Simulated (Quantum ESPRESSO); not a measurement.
Entries from a set of simulations; values are calculated unless marked as measured.

```
! title: CsHgF3 (Pm-3m): cell and dielectric tensors by ph.x
! method: Quantum ESPRESSO plane-wave DFT, PBEsol, GBRV 1.5 PBEsol potentials; DFPT dielectric tensors, Born charges and zone-centre modes of the host (and 1 further level or step)
! program: Quantum ESPRESSO 7.5
! settings of one run: pp set GBRV 1.5 PBEsol, k points 6x6x6 Gamma-centred, cutoff 544.228 eV, 25 bands, valence Hg: 12.0, Cs: 9.0, F: 7.0 e, potential kinds Hg: us, Cs: us, F: us, cell from relaxed with Quantum ESPRESSO at this level in an earlier run
! cost: 2 runs, 7.4 min in all on 4 MPI ranks of Arm Neoverse V1, shared host (the runs of this entry)
! electronic dielectric constant, mean: 3.36
! static dielectric constant, mean: 16.42
! lowest optical mode: 56 cm⁻¹
! highest optical mode without the long-range field: 356 cm⁻¹
CELL_PARAMETERS angstrom
4.57061 0.00000 0.00000
0.00000 4.57061 0.00000
0.00000 0.00000 4.57061
ATOMIC_POSITIONS crystal
Cs 0.00000 0.00000 0.00000
Hg 0.50000 0.50000 0.50000
F 0.00000 0.50000 0.50000
F 0.50000 0.50000 0.00000
F 0.50000 0.00000 0.50000
```

[Logs are printed without paths, hosts, clocks, repeated set-up lines and the standing remarks that a program may print on its own settings, such as how far it seeks lower states.]

[Hosts, paths, dates, database ids (printed as entryN), source tags and the programs' standing remarks are cut or masked in the printed files.]
